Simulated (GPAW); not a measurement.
An input for GPAW 26.7.0 (WSe2 (P6_3/mmc)):

```python
import json
import numpy as np
from gpaw.mpi import world
from ase import Atoms
from gpaw import GPAW, PW, FermiDirac

atoms = Atoms(['W', 'W', 'Se', 'Se', 'Se', 'Se'],
    cell=[[3.2900000000, 0.0000000000, 0.0000000000],
      [-1.6450000000, 2.8492235785, 0.0000000000],
      [0.0000000000, 0.0000000000, 12.9700000000]],
    scaled_positions=[[0.3333333333, 0.6666666667, 0.2500000000],
      [0.6666666667, 0.3333333333, 0.7500000000],
      [0.3333333333, 0.6666666667, 0.6210000000],
      [0.6666666667, 0.3333333333, 0.1210000000],
      [0.3333333333, 0.6666666667, 0.8790000000],
      [0.6666666667, 0.3333333333, 0.3790000000]],
    pbc=(True, True, True))
calc = GPAW(mode=PW(450),
    xc='PBE',
    kpts={'size': (9, 9, 2), 'gamma': True},
    occupations=FermiDirac(0.001),
    nbands=-9,
    convergence={'density': 1e-6, 'bands': -3},
    maxiter=100,
    txt='gs.txt')
atoms.calc = calc
res = {'energy': atoms.get_potential_energy()}
kpts = calc.get_ibz_k_points()
res['kpts'] = kpts
res['eigenvalues'] = [calc.get_eigenvalues(kpt=k) for k in range(len(kpts))]
res['n_electrons'] = calc.get_number_of_electrons()
calc.write('gs.gpw')

if world.rank == 0:
    with open('result.json', 'w') as f:
        json.dump(res, f, default=lambda x: x.tolist())
```

The database entry behind the starting cell differs from later determinations by our own check (a about 0.2 % long), so it need not match the best structure at ambient conditions.

```sh
mpirun -n 4 gpaw python run.py
```

Q: How long will it take on 4 MPI ranks of Arm Neoverse V1, shared host, and how much memory?

It took 19 s; on shared hardware allow 9.6 s to 38 s. Peak host memory was 0.79 GiB.

[Paths, hosts, dates, memory and timing lines, banners, echoed tables and standing remarks are left out of the program output.]

[Logs are printed without paths, hosts, clocks, repeated set-up lines and the standing remarks that a program may print on its own settings, such as how far it seeks lower states.]

[Runs of the session that timed out or met a known fault of the program may be left out.]

[Hosts, paths, dates, database ids (printed as entryN), source tags and the programs' standing remarks are cut or masked in the printed files.]
